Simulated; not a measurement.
# KMgH3 (Pm-3m): phonon inputs changed, part 2 of 2

Aim: a phonon run on KMgH3 (Pm-3m) at the usual settings, then tests of other inputs against it.

DFT LDA, scalar-relativistic, plane waves, PseudoDojo norm-conserving pseudopotentials.

So far. Step 2 (Modes at Γ): Before it was imposed, the acoustic sum rule was missed by 7.5e-5 eV/Å² and the charge sum rule by 5.1e-6 e. Small misses are needed for a sound result but don't prove that mesh and cutoff are converged. The lowest optical mode is real, 196 cm⁻¹.

## Step 3: Test: a typed displacement of 0.002 Å

The change under test: a typed displacement of 0.002 Å. A short step drowns in force noise and a long one picks up anharmonic terms. Against the base run the input also has finite displacements, to which this key belongs, in place of linear response, in the unit cell and no Raman tensors.

Contents of input.yaml:

```yaml
crystal:
  lattice:
    - [3.9141978638, 0.0, 0.0]
    - [0.0, 3.9141978638, 0.0]
    - [0.0, 0.0, 3.9141978638]
  atoms:
    - { symbol: K, position: [0.0, 0.0, 0.0] }
    - { symbol: Mg, position: [0.5, 0.5, 0.5] }
    - { symbol: H, position: [0.0, 0.5, 0.5] }
    - { symbol: H, position: [0.5, 0.0, 0.5] }
    - { symbol: H, position: [0.5, 0.5, 0.0] }
kpoints:
  mp_grid: { grid: [8, 8, 8] }
hamiltonian:
  xc: lda
  pseudopotentials: { kind: nc, accuracy: standard }
scf:
  occupations: { method: fixed }
output:
  eigenvalues: true
phonons:
  method: fd
  dielectric: true
  rigid_motions: translations
  supercell: [1, 1, 1]
  amplitude: 0.002
```

Launch:

```bash
$ dft run input.yaml --threads 4 --pin off --max-ram 7168MiB --backend cpu --events-out ev --progress --plain --runs-dir out
```

What it wrote:

```text
[...]
Crystal: 5 atoms, lattice volume = 59.969 Å³
Basis set: ecut = 1142.878222 eV, 5257 PW (Γ)
Bands: 16, of which v1, the nominal top of the filled ones, is band 11 counted from 1 (10 counted from 0)
Symmetry: 48 space group operations
k-points: 35 of 512
[...]
SCF iter   1: F=—  HF=-2476.707373 eV  |F-HF|=—  |Δ(HF+E_count)|=         —  Δρ=6.76e-2  dr2=2.47e0  ethr=3.10e-3  ⟨swp⟩=5.3  Hψ=2803  notcnv=0  defer=84
[...]
SCF iter   9: F=-2475.732791 eV  HF=-2475.732791 eV  |F-HF|=9.09e-13  |Δ(HF+E_count)|=  5.59e-11  Δρ=5.64e-8  dr2=1.15e-12  ethr=1.00e-12  ⟨swp⟩=14.9  Hψ=4395  notcnv=0
SCF 1 converged in 9 iterations: F = -2475.732791 eV  dr2 = 1.15e-12
Basis set: ecut = 1142.878222 eV, 5257 PW (Γ), exchange–correlation on 90×90×90 points (8 copies of the dense FFT grid, shifted against one another)
k-points: 75 of 512 (irreducible under 8 space group operations, time reversal used)
[...]
iter 1 solved again at ethr=6.52e-7 eV; its pass at ethr=3.10e-3 eV (dr2=1.43e-4 eV) is discarded
SCF iter   1: F=—  HF=-2475.732852 eV  |F-HF|=—  |Δ(HF+E_count)|=         —  Δρ=3.04e-6  dr2=1.36e-9  ethr=6.52e-7  ⟨swp⟩=4.5  Hψ=9821  notcnv=0  defer=221
eigensolver tolerance schedule: the retry pair's looser diagonalisation over-reported the residual by 105858.61 of it (diagonalisation noise at an unbounded share of the residual, at the tolerance the schedule requests for it); recorded, not acted on — ethr = c·dr2/N_el stays at c = 1.0e-1
[...]
SCF iter   2: F=—  HF=-2475.732809 eV  |F-HF|=—  |Δ(HF+E_count)|=   4.30e-5  Δρ=1.64e-6  dr2=4.40e-10  ethr=6.16e-12  ⟨swp⟩=5.0  Hψ=3545  notcnv=0  defer=208
[...]
SCF iter   4: F=-2475.732809 eV  HF=-2475.732809 eV  |F-HF|=3.55e-11  |Δ(HF+E_count)|=  4.46e-11  Δρ=6.25e-7  dr2=6.40e-11  ethr=1.00e-12  ⟨swp⟩=10.9  Hψ=7090  notcnv=0
SCF 2 converged in 4 iterations: F = -2475.732809 eV  dr2 = 6.40e-11
[...]
Symmetry: 6 space group operations
k-points: 65 of 512 (time reversal used)
[...]
SCF iter   6: F=-2475.732786 eV  HF=-2475.732786 eV  |F-HF|=9.09e-13  |Δ(HF+E_count)|=  2.73e-12  Δρ=2.29e-8  dr2=2.12e-13  ethr=1.00e-12  ⟨swp⟩=6.8  Hψ=4403  notcnv=0
SCF 3 converged in 6 iterations: F = -2475.732786 eV  dr2 = 2.12e-13
[...]
SCF iter   6: F=-2475.732780 eV  HF=-2475.732780 eV  |F-HF|=1.82e-12  |Δ(HF+E_count)|=  7.19e-11  Δρ=7.60e-8  dr2=1.99e-12  ethr=1.00e-12  ⟨swp⟩=6.8  Hψ=5259  notcnv=0
SCF 4 converged in 6 iterations: F = -2475.732780 eV  dr2 = 1.99e-12
Symmetry: 2 space group operations
k-points: 150 of 512 (time reversal used)
[...]
SCF iter   6: F=-2475.732785 eV  HF=-2475.732785 eV  |F-HF|=4.55e-13  |Δ(HF+E_count)|=  2.41e-11  Δρ=5.47e-8  dr2=1.29e-12  ethr=1.00e-12  ⟨swp⟩=6.7  Hψ=12106  notcnv=0
SCF 5 converged in 6 iterations: F = -2475.732785 eV  dr2 = 1.29e-12
SCF converged after 9 iterations
Free energy (F): -2475.732791 eV
[...]
Internal energy: -2475.732791 eV  (E = F + TS)
E sigma→0 (E₀):  -2475.732791 eV
Fermi energy:    3.629259 eV
[...]
--- Band table (eV; the first three rows and the last of 35) ---
  k-point 0: bands = [... 7 lower, -8.7101, -2.2941, 3.0620, 3.0620, 9.4189, 9.4189, 9.4189, 11.6678, ... 1 higher]
  k-point 1: bands = [... 7 lower, -8.7059, -2.1247, 2.8058, 3.1330, 9.3272, 9.3272, 9.5061, 11.1940, ... 1 higher]
  k-point 2: bands = [... 7 lower, -8.6957, -1.6493, 2.1147, 3.3190, 9.1058, 9.1058, 9.9429, 10.2577, ... 1 higher]
  k-point 34: bands = [... 7 lower, -8.8965, 1.3104, 1.3104, 1.3104, 5.9570, 9.2504, 9.2504, 9.2504, ... 1 higher]
--- Phonons: 3 displaced members + reference (amplitude 0.002 Å, Σ member SCF iterations 18) ---
  symmetry images taken by strict's conditions (phonons.symmetry_images: auto; settled by no image being taken that strict refuses)
  ASR residual: 3.104e-2 → 0.000e0 eV/Å²; symmetrization residual: 2.413e-4 eV/Å²
  largest component of a force at the reference: 3.9e-28 eV/Å
  ASR residual per site (eV/Å²): 7.64e-4 3.10e-2 3.53e-4 3.53e-4 3.53e-4
[...]
Unit cell's response to a homogeneous field, on a k mesh of 8×8×8: 1 representative field direction (Σ response iterations 7)
  ε∞ (high-frequency dielectric tensor):
        3.810223    -0.000000    -0.000000
       -0.000000     3.810223     0.000000
       -0.000000     0.000000     3.810223
  ε⁰ (static dielectric tensor: ions relaxed, cell fixed):
        8.997510     0.000000     0.000000
        0.000000     8.997510     0.000000
        0.000000     0.000000     8.997510
  ε⁰ − ε∞ (ionic part):
        5.187287     0.000000     0.000000
        0.000000     5.187287     0.000000
        0.000000     0.000000     5.187287
[...]
Born effective charges Z* (e; rows j = field, columns β = displacement):
    site 0:
         0.94927   -0.00000    0.00000
         0.00000    0.94927    0.00000
         0.00000    0.00000    0.94927
    site 1:
         1.84167   -0.00000   -0.00000
        -0.00000    1.84167    0.00000
         0.00000    0.00000    1.84167
    site 2:
        -1.18634    0.00000    0.00000
        -0.00000   -0.80229    0.00000
        -0.00000    0.00000   -0.80229
    site 3:
        -0.80229    0.00000    0.00000
        -0.00000   -1.18634    0.00000
        -0.00000    0.00000   -0.80229
    site 4:
        -0.80229    0.00000    0.00000
        -0.00000   -0.80229    0.00000
        -0.00000    0.00000   -1.18634
  Z* charge neutrality: 6.945e-6 e pre-enforcement
[...]
optical modes at Γ without the LO–TO term, one row a degenerate level:
      ω (cm⁻¹)  modes    IR ((D/Å)²/amu)
        196.26      3             0.4205
        594.92      3           138.4033
        637.41      3             0.0000
       1270.71      3            57.4607
  optical modes at Γ + LO–TO along q̂ = [1.0000, 0.0000, 0.0000]:
      ω (cm⁻¹)  modes    IR ((D/Å)²/amu)
        196.26      2             0.2803
        197.60      1             0.0227
        594.92      2            92.2689
        637.41      3             0.0000
        844.89      1            30.1974
       1270.71      2            38.3071
       1365.65      1            35.2081
  optical modes at Γ + LO–TO along q̂ = [0.0000, 1.0000, 0.0000]:
      ω (cm⁻¹)  modes    IR ((D/Å)²/amu)
        196.26      2             0.2803
        197.60      1             0.0227
        594.92      2            92.2689
        637.41      3             0.0000
        844.89      1            30.1974
       1270.71      2            38.3071
       1365.65      1            35.2081
  optical modes at Γ + LO–TO along q̂ = [0.0000, 0.0000, 1.0000]:
      ω (cm⁻¹)  modes    IR ((D/Å)²/amu)
        196.26      2             0.2803
        197.60      1             0.0227
        594.92      2            92.2689
        637.41      3             0.0000
        844.89      1            30.1974
       1270.71      2            38.3071
       1365.65      1            35.2081
  density of states and harmonic sums: on the 16×16×16 q-mesh, interpolated from the force constants of a 1×1×1 supercell (with the dipole–dipole term)
  largest difference from the sums on the solved wave vectors: F 3.80e-1 eV, S 6.47e-4 and C_V 2.51e-4 eV/K
  zero-point energy: 0.550043 eV/cell   skipped modes (ω ≤ 0): 3   left out of the sums: 4.88e-5 of the cell's modes: C_V's classical limit lies that fraction below 3 k_B per atom; for a crystal, a wire or a layer, F and S can be off by more, and a phonons.interpolated_qmesh denser along its periods is the remedy for the sampling
```

Elapsed: 90 s, on 4 threads of Arm Neoverse N1, shared host; peak memory 1.2 GiB; 4.8 min of CPU time.

This step gave:

| Property | Result |
| --- | --- |
| sum-rule residual before enforcement | 0.03104 eV/Å² |
| miss of the charge sum rule | 6.95e-6 e |
| lowest optical zone-centre mode | 196.3 cm⁻¹ |

Without the LO-TO term. Patterns of degenerate modes are one choice out of their space. The modes at Γ (shares of kinetic energy by element, %):

```
mode  frequency (cm⁻¹)  symmetry  K %  Mg %  H %
   1               0.0  acoustic   59    37    5
   2               0.0  acoustic   59    37    5
   3               0.0  acoustic   59    37    5
   4             196.3       T1u   41    57    3
   5             196.3       T1u   41    57    3
   6             196.3       T1u   41    57    3
   7             594.9       T1u    0     5   94
   8             594.9       T1u    0     5   94
   9             594.9       T1u    0     5   94
  10             637.4       T2u    0     0  100
  11             637.4       T2u    0     0  100
  12             637.4       T2u    0     0  100
  13            1270.7       T1u    0     1   99
  14            1270.7       T1u    0     1   99
  15            1270.7       T1u    0     1   99
```

With finite displacements and a typed displacement of 0.002 Å in place of linear response, the modes at Γ move by less than 0.1 cm⁻¹.

## Step 4: Test: a typed displacement of 0.01 Å

The change under test: a typed displacement of 0.01 Å. A short step drowns in force noise and a long one picks up anharmonic terms. Against the base run the input also has finite displacements, to which this key belongs, in place of linear response, in the unit cell and no Raman tensors.

Changes to input.yaml since step 3:

```diff
@@ -25,2 +25,2 @@
   supercell: [1, 1, 1]
-  amplitude: 0.002
+  amplitude: 0.01
```

What it wrote:

```text
[...]
Crystal: 5 atoms, lattice volume = 59.969 Å³
Basis set: ecut = 1142.878222 eV, 5257 PW (Γ)
Bands: 16, of which v1, the nominal top of the filled ones, is band 11 counted from 1 (10 counted from 0)
Symmetry: 48 space group operations
k-points: 35 of 512
[...]
SCF iter   1: F=—  HF=-2476.707373 eV  |F-HF|=—  |Δ(HF+E_count)|=         —  Δρ=6.76e-2  dr2=2.47e0  ethr=3.10e-3  ⟨swp⟩=5.3  Hψ=2803  notcnv=0  defer=84
[...]
SCF iter   8: F=-2475.732791 eV  HF=-2475.732791 eV  |F-HF|=3.27e-11  |Δ(HF+E_count)|=  3.00e-10  Δρ=6.78e-7  dr2=1.01e-10  ethr=4.55e-12  ⟨swp⟩=15.0  Hψ=4614  notcnv=0
SCF 1 converged in 8 iterations: F = -2475.732791 eV  dr2 = 1.01e-10
Basis set: ecut = 1142.878222 eV, 5257 PW (Γ), exchange–correlation on 90×90×90 points (8 copies of the dense FFT grid, shifted against one another)
k-points: 75 of 512 (irreducible under 8 space group operations, time reversal used)
[...]
SCF iter   4: F=-2475.732809 eV  HF=-2475.732809 eV  |F-HF|=4.50e-11  |Δ(HF+E_count)|=  1.05e-11  Δρ=6.69e-7  dr2=7.06e-11  ethr=1.00e-12  ⟨swp⟩=3.1  Hψ=3156  notcnv=0
SCF 2 converged in 4 iterations: F = -2475.732809 eV  dr2 = 7.06e-11
[...]
Symmetry: 6 space group operations
k-points: 65 of 512 (time reversal used)
[...]
SCF iter   6: F=-2475.732666 eV  HF=-2475.732666 eV  |F-HF|=3.77e-11  |Δ(HF+E_count)|=  2.81e-10  Δρ=3.85e-7  dr2=5.29e-11  ethr=1.00e-12  ⟨swp⟩=5.0  Hψ=4356  notcnv=0
SCF 3 converged in 6 iterations: F = -2475.732666 eV  dr2 = 5.29e-11
[...]
SCF iter   6: F=-2475.732518 eV  HF=-2475.732518 eV  |F-HF|=1.32e-11  |Δ(HF+E_count)|=  9.64e-10  Δρ=3.12e-7  dr2=2.16e-11  ethr=1.00e-12  ⟨swp⟩=5.0  Hψ=4683  notcnv=0
SCF 4 converged in 6 iterations: F = -2475.732518 eV  dr2 = 2.16e-11
Symmetry: 2 space group operations
k-points: 150 of 512 (time reversal used)
[...]
SCF iter   1: F=—  HF=-2475.732754 eV  |F-HF|=—  |Δ(HF+E_count)|=         —  Δρ=5.87e-4  dr2=1.95e-4  ethr=5.02e-7  ⟨swp⟩=2.1  Hψ=11402  notcnv=0  defer=322
eigensolver tolerance schedule calibrated: the retry pair's looser diagonalisation under-reported the residual by θ = 0.43 (0.11/decade); ethr = c·dr2/N_el runs at the constant in force after the calibration composes with the one it found (an armed cap, an earlier calibration), c = 7.7e-2
[...]
SCF iter   2: F=—  HF=-2475.732704 eV  |F-HF|=—  |Δ(HF+E_count)|=   4.94e-5  Δρ=3.01e-4  dr2=5.17e-5  ethr=5.02e-7  ⟨swp⟩=1.9  Hψ=2388  notcnv=0  defer=164
[...]
SCF iter   6: F=-2475.732646 eV  HF=-2475.732646 eV  |F-HF|=9.55e-12  |Δ(HF+E_count)|=  6.05e-10  Δρ=2.76e-7  dr2=3.05e-11  ethr=1.00e-12  ⟨swp⟩=4.7  Hψ=10977  notcnv=0
SCF 5 converged in 6 iterations: F = -2475.732646 eV  dr2 = 3.05e-11
SCF converged after 8 iterations
Free energy (F): -2475.732791 eV
[...]
Internal energy: -2475.732791 eV  (E = F + TS)
E sigma→0 (E₀):  -2475.732791 eV
Fermi energy:    3.629257 eV
[...]
--- Band table (eV; the first three rows and the last of 35) ---
  k-point 0: bands = [... 7 lower, -8.7101, -2.2941, 3.0620, 3.0620, 9.4189, 9.4189, 9.4189, 11.6678, ... 1 higher]
  k-point 1: bands = [... 7 lower, -8.7059, -2.1247, 2.8058, 3.1330, 9.3272, 9.3272, 9.5061, 11.1940, ... 1 higher]
  k-point 2: bands = [... 7 lower, -8.6957, -1.6493, 2.1147, 3.3190, 9.1058, 9.1058, 9.9429, 10.2577, ... 1 higher]
  k-point 34: bands = [... 7 lower, -8.8965, 1.3104, 1.3104, 1.3104, 5.9570, 9.2504, 9.2504, 9.2504, ... 1 higher]
[...]
ASR residual: 3.068e-2 → 0.000e0 eV/Å²; symmetrization residual: 1.633e-4 eV/Å²
  largest component of a force at the reference: 4.7e-28 eV/Å
  ASR residual per site (eV/Å²): 1.34e-4 3.07e-2 7.24e-5 7.24e-5 7.24e-5
[...]
ε∞ (high-frequency dielectric tensor):
        3.810217    -0.000000     0.000000
        0.000000     3.810217     0.000000
       -0.000000     0.000000     3.810217
  ε⁰ (static dielectric tensor: ions relaxed, cell fixed):
        8.997412    -0.000000    -0.000000
       -0.000000     8.997412     0.000000
       -0.000000     0.000000     8.997412
  ε⁰ − ε∞ (ionic part):
        5.187195    -0.000000    -0.000000
       -0.000000     5.187195     0.000000
       -0.000000     0.000000     5.187195
[...]
Born effective charges Z* (e; rows j = field, columns β = displacement):
    site 0:
         0.94926   -0.00000   -0.00000
         0.00000    0.94926    0.00000
        -0.00000    0.00000    0.94926
    site 1:
         1.84167   -0.00000   -0.00000
         0.00000    1.84167    0.00000
        -0.00000    0.00000    1.84167
    site 2:
        -1.18634    0.00000   -0.00000
        -0.00000   -0.80229    0.00000
        -0.00000    0.00000   -0.80229
    site 3:
        -0.80229    0.00000    0.00000
        -0.00000   -1.18634    0.00000
         0.00000    0.00000   -0.80229
    site 4:
        -0.80229    0.00000    0.00000
        -0.00000   -0.80229    0.00000
         0.00000    0.00000   -1.18634
  Z* charge neutrality: 3.362e-6 e pre-enforcement
[...]
optical modes at Γ without the LO–TO term, one row a degenerate level:
      ω (cm⁻¹)  modes    IR ((D/Å)²/amu)
        196.26      3             0.4200
        594.92      3           138.4070
        637.42      3             0.0000
       1270.68      3            57.4573
  optical modes at Γ + LO–TO along q̂ = [1.0000, 0.0000, 0.0000]:
      ω (cm⁻¹)  modes    IR ((D/Å)²/amu)
        196.26      2             0.2800
        197.60      1             0.0227
        594.92      2            92.2714
        637.42      3             0.0000
        844.89      1            30.1975
       1270.68      2            38.3049
       1365.62      1            35.2079
  optical modes at Γ + LO–TO along q̂ = [0.0000, 1.0000, 0.0000]:
      ω (cm⁻¹)  modes    IR ((D/Å)²/amu)
        196.26      2             0.2800
        197.60      1             0.0227
        594.92      2            92.2714
        637.42      3             0.0000
        844.89      1            30.1975
       1270.68      2            38.3049
       1365.62      1            35.2079
  optical modes at Γ + LO–TO along q̂ = [0.0000, 0.0000, 1.0000]:
      ω (cm⁻¹)  modes    IR ((D/Å)²/amu)
        196.26      2             0.2800
        197.60      1             0.0227
        594.92      2            92.2714
        637.42      3             0.0000
        844.89      1            30.1975
       1270.68      2            38.3049
       1365.62      1            35.2079
[...]
```

It took 86 s on 4 threads; peak memory 1.2 GiB; 4.8 min of CPU time.

This step gave:

```yaml
sum_rule_residual_before_enforcement: 0.03068 eV/Å²
miss_of_the_charge_sum_rule: 3.36e-6 e
mean_static_dielectric_constant: 8.997
```

Without the LO-TO term. Patterns of degenerate modes are one choice out of their space. The modes at Γ (shares of kinetic energy by element, %):

(Unchanged from step 3.)

With finite displacements and a typed displacement of 0.01 Å in place of linear response, the modes at Γ move by less than 0.1 cm⁻¹.

## Step 5: Test: three SCF iterations

The change under test: three SCF iterations. The ground state may not be reached. Against the base run the input also has no Raman tensors.

Changes to input.yaml since step 4:

```diff
@@ -18,2 +18,3 @@
   occupations: { method: fixed }
+  max_iter: 3
 output:
@@ -21,6 +22,4 @@
 phonons:
-  method: fd
+  method: dfpt
   dielectric: true
   rigid_motions: translations
-  supercell: [1, 1, 1]
-  amplitude: 0.01
```

What it wrote:

```text
Engine: dft, aarch64-unknown-linux-gnu
Pseudopotentials: kind: nc
Pseudopotential: K, nc, valence charge 9, recommended cutoff 979.609905 eV (normal), K.nc.paw (PseudoDojo's, or run here from an input of PseudoDojo's; its table is named by hamiltonian.pseudopotentials.accuracy)
Pseudopotential: Mg, nc, valence charge 10, recommended cutoff 1142.878222 eV (normal), Mg.nc.paw (PseudoDojo's, or run here from an input of PseudoDojo's; its table is named by hamiltonian.pseudopotentials.accuracy)
Pseudopotential: H, nc, valence charge 1, recommended cutoff 1006.821291 eV (normal), H.nc.paw (PseudoDojo's, or run here from an input of PseudoDojo's; its table is named by hamiltonian.pseudopotentials.accuracy)
Functional definition: SPW92
  exchange = slater_x
  correlation = pw_c
Crystal: 5 atoms, lattice volume = 59.969 Å³
Basis set: ecut = 1142.878222 eV, 5257 PW (Γ), exchange–correlation on 90×90×90 points (8 copies of the dense FFT grid, shifted against one another)
Bands: 16, of which v1, the nominal top of the filled ones, is band 11 counted from 1 (10 counted from 0)
Symmetry: 48 space group operations
k-points: 170 of 512 (irreducible under 2 space group operations, time reversal used)
Non-local potential: K, projectors of the file, l = 0: 2, l = 1: 2, l = 2: 2
Non-local potential: Mg, projectors of the file, l = 0: 2, l = 1: 2
Non-local potential: H, projectors of the file, l = 0: 2, l = 1: 1
Initial density: superposition of atomic densities (chi_scale 0.1, normalization cell, long waves kept (reshape's long-wave potential 0.00 eV rms))
Initial wavefunctions: pseudopotential atomic-orbital guess
Functional: x = slater, c = lda
SCF iter   1: F=—  HF=-2476.711141 eV  |F-HF|=—  |Δ(HF+E_count)|=         —  Δρ=6.75e-2  dr2=2.45e0  ethr=3.10e-3  ⟨swp⟩=11.6  Hψ=38573  notcnv=0
preconditioner: auto → Resta (q_TF=auto, 2.308 Å⁻¹)  ε∞=2.4  [insulator: Δε(μ)=3.587 eV  Ē_g=13.809 eV  n_scr=18 (ndim 8)  ℏωp=16.6 eV  f_vac=0.000  ε∞_Penn≈2.4]
SCF iter   2: F=—  HF=-2475.927219 eV  |F-HF|=—  |Δ(HF+E_count)|=   7.84e-1  Δρ=2.79e-2  dr2=5.04e-1  ethr=3.10e-3  ⟨swp⟩=9.3  Hψ=21809  notcnv=0
SCF iter   3: F=—  HF=-2475.732373 eV  |F-HF|=—  |Δ(HF+E_count)|=   1.95e-1  Δρ=3.71e-3  dr2=3.63e-3  ethr=2.29e-3  ⟨swp⟩=9.4  Hψ=21859  notcnv=0
Error: did not converge after 3 iterations: dr2 = 3.63e-3 (threshold 1.00e-10), under the density mixer `msr1`, which `scf.mixing.algorithm: auto` chose by the deck's other keys (type `scf.mixing.algorithm: msr1` to keep it); at k-index 169, counted from 0 in this SCF's own list of k-points, the highest band that the last eigensolve's fill by count filled, 1.312970 eV, and the lowest that it left empty, 5.975708 eV,  [...]
```

Wall time 22 s (4 threads); peak memory 0.7 GiB.

No converged result was reached; the numbers in the log don't describe the system.

The program's message: “did not converge after 3 iterations: dr2 = 3.63e-3 (threshold 1.00e-10), under the density mixer `msr1`, which `scf.mixing.algorithm: auto` chose by the deck's other keys (type `scf.mixing.algorithm: …”

The fault put into the input: too few SCF iterations.

## Step 6: What came out

```
highest optical mode at the zone centre (no LO-TO term), base                            : 1271 cm⁻¹
lowest optical zone-centre mode, base                                                    : 196 cm⁻¹
highest optical mode at the zone centre (no LO-TO term), a typed displacement of 0.002 Å : 1271 cm⁻¹
lowest optical zone-centre mode, a typed displacement of 0.002 Å                         : 196 cm⁻¹
highest optical mode at the zone centre (no LO-TO term), a typed displacement of 0.01 Å  : 1271 cm⁻¹
lowest optical zone-centre mode, a typed displacement of 0.01 Å                          : 196 cm⁻¹
```

With finite displacements and a typed displacement of 0.002 Å in place of linear response, the modes at Γ move by less than 0.1 cm⁻¹. With finite displacements and a typed displacement of 0.01 Å in place of linear response, the modes at Γ move by less than 0.1 cm⁻¹. With three SCF iterations the run did not converge: too few SCF iterations. These are harmonic frequencies at zero temperature: anharmonic shifts, linewidths and thermal expansion are left out.

[Logs are printed without paths, hosts, clocks, repeated set-up lines and the standing remarks that a program may print on its own settings, such as how far it seeks lower states.]

[Hosts, paths, dates, database ids (printed as entryN), source tags and the programs' standing remarks are cut or masked in the printed files.]
